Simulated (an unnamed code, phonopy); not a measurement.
# CaSe: free energy at 300 K against volume, fitted and tested on a withheld row

The database entry behind the starting cell differs from later determinations by our own check (0.1 to 0.3 % short, probably kX units), so it need not match the best structure at ambient conditions.

System: CaSe, 1 Ca and 1 Se in the cell, space group Fm-3m. From the study “Quasi-harmonic thermodynamics of CaSe (Fm-3m)”.

Method: DFT PBE, scalar-relativistic, plane waves, PAW (unnamed code).

The table, with one value held back:

```
volume (Å³/atom)  free energy at 300 K (meV/atom)
          26.445                             3.74
          26.843                             2.78
          27.233                             3.43
          27.636                                ?
          28.045                             9.35
```

**Question.** What free energy at 300 K should the row at volume = 27.636 Å³/atom hold? Fit a suitable law to the other rows.

**Law.** Energy against volume follows the Birch–Murnaghan form, which is a polynomial in the Eulerian strain: second order (which fixes B′ at 4), a parabola in t = (V/27.233)^(−2/3) − 1. In symbols, E = c0 + c1 t + c2 t², with free energy at 300 K in meV/atom.

**Fit.** Least squares on 4 rows gives c0 = 3.4293, c1 = -146.294 and c2 = 8194.86.

```
volume (Å³/atom)          t  computed    fit  computed − fit
          26.445   0.019768      3.74  3.740           0.000
          26.843  0.0096626      2.78  2.781          -0.001
          27.233          0      3.43  3.429           0.001
          28.045  -0.019397      9.35  9.350           0.000
```

The slope vanishes at t = 0.008926, so the minimum lies at V = 27.233 × (1 + t)^(−3/2) = 26.87 Å³/atom. There B = V d²E/dV² = (4/9)(1 + t)² (d²E/dt²) / V = 44.2 GPa.

**Prediction.** At volume = 27.636 Å³/atom, t = -0.0097454, so the law predicts 5.633 meV/atom. The computed value is 5.64 meV/atom, within one unit of its last digit of the prediction. The row lies between fitted rows, so this is an interpolation.

Measured cost of this study's runs, whether or not they are used above (unnamed code, PBE, CaSe, 2 atoms, k-mesh 8×8×8), all on 4 threads of Intel Xeon Platinum 8375C at 2.90GHz (Ice Lake), shared host:

| run | cutoff | q-mesh | wall time |
| --- | --- | --- | --- |
| cell relaxation | 420 eV | – | 2.7 s |
| DFPT phonons and thermal expansion | 487.2 eV | 4×4×4 | 11 min |

[Logs are printed without paths, hosts, clocks, repeated set-up lines and the standing remarks that a program may print on its own settings, such as how far it seeks lower states.]

[Hosts, paths, dates, database ids (printed as entryN), source tags and the programs' standing remarks are cut or masked in the printed files.]

[A step with changed settings may run another functional than the one named; its input shows which.]
